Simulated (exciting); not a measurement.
# Core excitons at the Sr L₃ edge of SrHfO3

How far do the exchange and direct terms reshape the Sr L₃ edge of SrHfO3?

Main program and level: exciting sodium; X-ray absorption, core-level Bethe-Salpeter equation, exchange and statically screened direct term, Tamm-Dancoff, all-electron LAPW+lo LDA.

### Step 1. The structure

The structure is tetragonal, space group P4mm (No. 99). Conventional cell: a = 4.138 Å, b = 4.138 Å, c = 4.147 Å, α = 90.00°, β = 90.00°, γ = 90.00°. Nearest to Hf lie 6 O at 2.04 to 2.10 Å. Sr has 12 O at 2.82 to 3.05 Å nearest. O has 2 Hf at 2.04 to 2.10 Å and 4 Sr at 2.93 Å nearest. Nearest to O lie 2 Hf at 2.07 Å and 4 Sr at 2.82 to 3.05 Å. Farther neighbours and most contacts between anions are not listed.

Structure file:

```cif
data_structure
_symmetry_space_group_name_H-M 'P 1'
_symmetry_Int_Tables_number 1
_cell_length_a 4.1381
_cell_length_b 4.1381
_cell_length_c 4.1467
_cell_angle_alpha 90.000
_cell_angle_beta 90.000
_cell_angle_gamma 90.000
_cell_volume 71.01
loop_
_atom_site_label
_atom_site_type_symbol
_atom_site_fract_x
_atom_site_fract_y
_atom_site_fract_z
_atom_site_occupancy
Hf1 Hf 0.00000 0.00000 0.99282 1
Sr2 Sr 0.50000 0.50000 0.51482 1
O3 O 0.00000 0.00000 0.48593 1
O4 O 0.00000 0.50000 0.97522 1
O5 O 0.50000 0.00000 0.97522 1
```

Differences between curves are given as r.m.s. difference over r.m.s. height.

### Step 2. Ground state

The species files are the program's own, with muffin-tin radii set in the input.

Contents of input.xml:

```
<input>
  <title>SrHfO3</title>
  <structure speciespath="." autormt="false" epslat="1.0e-5">
    <crystal>
      <basevect>7.8198926824 0.0000000000 0.0000000000</basevect>
      <basevect>0.0000000000 7.8198926824 0.0000000000</basevect>
      <basevect>0.0000000000 0.0000000000 7.8361953497</basevect>
    </crystal>
    <species speciesfile="Hf.xml" rmt="2.173">
      <atom coord="0.0000000000 0.0000000000 0.9928190000"/>
    </species>
    <species speciesfile="Sr.xml" rmt="2.390">
      <atom coord="0.5000000000 0.5000000000 0.5148160000"/>
    </species>
    <species speciesfile="O.xml" rmt="1.575">
      <atom coord="0.0000000000 0.0000000000 0.4859320000"/>
      <atom coord="0.0000000000 0.5000000000 0.9752170000"/>
      <atom coord="0.5000000000 0.0000000000 0.9752170000"/>
    </species>
  </structure>
  <groundstate do="fromscratch" xctype="LDA_PW" ngridk="4 4 4" rgkmax="7" gmaxvr="14" nempty="8" swidth="0.001" maxscl="100" epsengy="1e-5"/>
</input>
```

Launch:

```console
$ OMP_NUM_THREADS=1 mpirun -n 4 exciting
```

What it wrote:

```text
EXCITING SODIUM started
********************************************************************************
* Ground-state run starting from atomic densities                              *
********************************************************************************
+ Starting initialization                                                      +
 Lattice vectors (cartesian) :
      7.8198926824      0.0000000000      0.0000000000
      0.0000000000      7.8198926824      0.0000000000
      0.0000000000      0.0000000000      7.8361953497
 Reciprocal lattice vectors (cartesian) :
      0.8034874086      0.0000000000      0.0000000000
      0.0000000000      0.8034874086      0.0000000000
      0.0000000000      0.0000000000      0.8018158082
 Unit cell volume                           :     479.1889999526
 Brillouin zone volume                      :       0.5176458839
 Species :    1 (Hf)
     parameters loaded from                 :    Hf.xml
     name                                   :    hafnium
     nuclear charge                         :     -72.00000000
     electronic charge                      :      72.00000000
     atomic mass                            :  325367.36570000
     muffin-tin radius                      :       2.17300000
     # of radial points in muffin-tin       :     600
     atomic positions (lattice) :
       1 :   0.00000000  0.00000000  0.00000000
 Species :    2 (Sr)
     parameters loaded from                 :    Sr.xml
     name                                   :    strontium
     nuclear charge                         :     -38.00000000
     electronic charge                      :      38.00000000
     atomic mass                            :  159721.48900000
     muffin-tin radius                      :       2.39000000
     # of radial points in muffin-tin       :     400
     atomic positions (lattice) :
       1 :   0.50000000  0.50000000  0.52199700
 Species :    3 (O)
     parameters loaded from                 :    O.xml
     name                                   :    oxygen
     nuclear charge                         :      -8.00000000
     electronic charge                      :       8.00000000
     atomic mass                            :   29165.12203000
     muffin-tin radius                      :       1.57500000
     # of radial points in muffin-tin       :     250
     atomic positions (lattice) :
       1 :   0.00000000  0.00000000  0.49311300
       2 :   0.00000000  0.50000000  0.98239800
       3 :   0.50000000  0.00000000  0.98239800
 Total number of atoms per unit cell        :       5
 Spin treatment                             :    spin-unpolarised
 Number of Bravais lattice symmetries       :      16
 Number of crystal symmetries               :       8
 k-point grid                               :       4    4    4
 Total number of k-points                   :      24
 k-point set is reduced with crystal symmetries
 R^MT_min * |G+k|_max (rgkmax)              :       7.00000000
 Species with R^MT_min                      :       3 (O)
 Maximum |G+k| for APW functions            :       4.44444444
 Maximum |G| for potential and density      :      14.00000000
 G-vector grid sizes                        :      36    36    36
 Total number of G-vectors                  :   22135
 Maximum angular momentum used for
     APW functions                          :       8
     computing H and O matrix elements      :       8
     potential and density                  :       8
     inner part of muffin-tin               :       2
 Total nuclear charge                       :    -134.00000000
 Total electronic charge                    :     134.00000000
 Total core charge                          :      80.00000000
 Total valence charge                       :      54.00000000
 Number of empty states                     :       8
 Total number of valence states             :      36
 Maximum Hamiltonian size                   :     786
 Maximum number of plane-waves              :     739
 Total number of local-orbitals             :      47
 Exchange-correlation type                  :       3
     Perdew-Wang, Phys. Rev. B 45, 13244 (1992)
 Smearing scheme                            :    Gaussian
 Smearing width                             :       0.00100000
 Using multisecant Broyden potential mixing
+ Ending initialization                                                        +
********************************************************************************
* Groundstate module started                                                   *
********************************************************************************
 Output level for this task is set to normal
+ Self-consistent loop started                                                 +
 Density and potential initialised from atomic data
+ SCF iteration number :    1                                                  +
 Total energy                               :    -18476.06911504
 _______________________________________________________________
 Fermi energy                               :         0.21814991
 Kinetic energy                             :     20380.85992132
 Coulomb energy                             :    -38429.60925101
 Exchange energy                            :      -414.69045234
 Correlation energy                         :       -12.62933301
 DOS at Fermi energy (states/Ha/cell)       :         0.00000000
 Electron charges :
     core                                   :        80.00000000
     core leakage                           :         0.00014883
     valence                                :        54.00000000
     interstitial                           :         7.21393078
     charge in muffin-tin spheres :
                  atom     1    Hf          :        68.39582617
                  atom     2    Sr          :        35.44180761
                  atom     3     O          :         7.64699481
                  atom     4     O          :         7.65072032
                  atom     5     O          :         7.65072032
     total charge in muffin-tins            :       126.78606922
     total charge                           :       134.00000000
 Estimated fundamental gap                  :         0.25269741
        valence-band maximum at   18      0.5000  0.5000  0.5000
     conduction-band minimum at    1      0.0000  0.0000  0.0000
[... further iterations ...]
| Convergence targets achieved. Performing final SCF iteration                 +
 Total energy                               :    -18489.84362667
 _______________________________________________________________
 Fermi energy                               :         0.28034940
 Kinetic energy                             :     20368.11221007
 Coulomb energy                             :    -38431.26704440
 Exchange energy                            :      -414.09080193
 Correlation energy                         :       -12.59799041
 DOS at Fermi energy (states/Ha/cell)       :         0.00000000
 Electron charges :
     core                                   :        80.00000000
     core leakage                           :         0.00014525
     valence                                :        54.00000000
     interstitial                           :         8.30196202
     charge in muffin-tin spheres :
                  atom     1    Hf          :        68.82896092
                  atom     2    Sr          :        35.59605848
                  atom     3     O          :         7.08911017
                  atom     4     O          :         7.09195421
                  atom     5     O          :         7.09195421
     total charge in muffin-tins            :       125.69803798
     total charge                           :       134.00000000
 Estimated fundamental gap                  :         0.13225935
        valence-band maximum at   18      0.5000  0.5000  0.5000
     conduction-band minimum at    1      0.0000  0.0000  0.0000
+ Self-consistent loop stopped                                                 +
 STATE.OUT is written
********************************************************************************
* Groundstate module stopped                                                   *
********************************************************************************
 Total time spent (seconds)                 :       117.51
| EXCITING SODIUM stopped                                                      =
```

Elapsed: 2 min, on 4 MPI ranks of Intel Xeon at 2.70GHz, shared host.

The mesh shows a gap of 3.60 eV. Core levels (Dirac, from the valence top):

| atom | level | energy (eV) |
| --- | --- | --- |
| Sr | 2s1/2 | -2146.2 |
| Sr | 2p1/2 | -1954.1 |
| Sr | 2p3/2 | -1885.8 |
| Sr | 3s1/2 | -324.7 |
| Sr | 3p1/2 | -254.9 |
| Sr | 3p3/2 | -244.5 |
| Sr | 3d3/2 | -121.5 |
| Sr | 3d5/2 | -119.6 |

### Step 3. A richer basis for the empty states

Each species file gets more local orbitals, built from u and its energy derivative at 0.15 Ha and u at 0.9 Ha.

input.xml is that of step 2.

Contents of SPECIES.xml, added lines:

```
<lo l="L">  <!-- L = 0, 1, 2, and 3 from Cs on -->
  <wf matchingOrder="0" trialEnergy="0.1500" searchE="false"/>
  <wf matchingOrder="1" trialEnergy="0.1500" searchE="false"/>
  <wf matchingOrder="0" trialEnergy="0.9000" searchE="false"/>
</lo>
```

Launch:

```console
$ OMP_NUM_THREADS=1 mpirun -n 4 exciting
```

What it wrote:

```text
EXCITING SODIUM started
********************************************************************************
* Ground-state run starting from atomic densities                              *
********************************************************************************
+ Starting initialization                                                      +
[... lattice and species ...]
 Spin treatment                             :    spin-unpolarised
 Number of Bravais lattice symmetries       :      16
[...]
valence-band maximum at   18      0.5000  0.5000  0.5000
     conduction-band minimum at    1      0.0000  0.0000  0.0000
+ Self-consistent loop stopped                                                 +
 STATE.OUT is written
********************************************************************************
* Groundstate module stopped                                                   *
********************************************************************************
 Total time spent (seconds)                 :       120.85
| EXCITING SODIUM stopped                                                      =
[key lines of the parts left out:]
Total energy                               :    -18489.84485105
Fermi energy                               :         0.28058384
```

Run time: 2 min. Hardware: 4 MPI ranks.

Against the first ground state the total energy moves by -7 meV an atom and the gap by 0.00 eV.

(Part 1 of 3 ends here.)

[Banner, clock and machine lines of the logs are left out without a mark of their own.]

[Logs are printed without paths, hosts, clocks, repeated set-up lines and the standing remarks that a program may print on its own settings, such as how far it seeks lower states.]

[Hosts, paths, dates, database ids (printed as entryN), source tags and the programs' standing remarks are cut or masked in the printed files.]
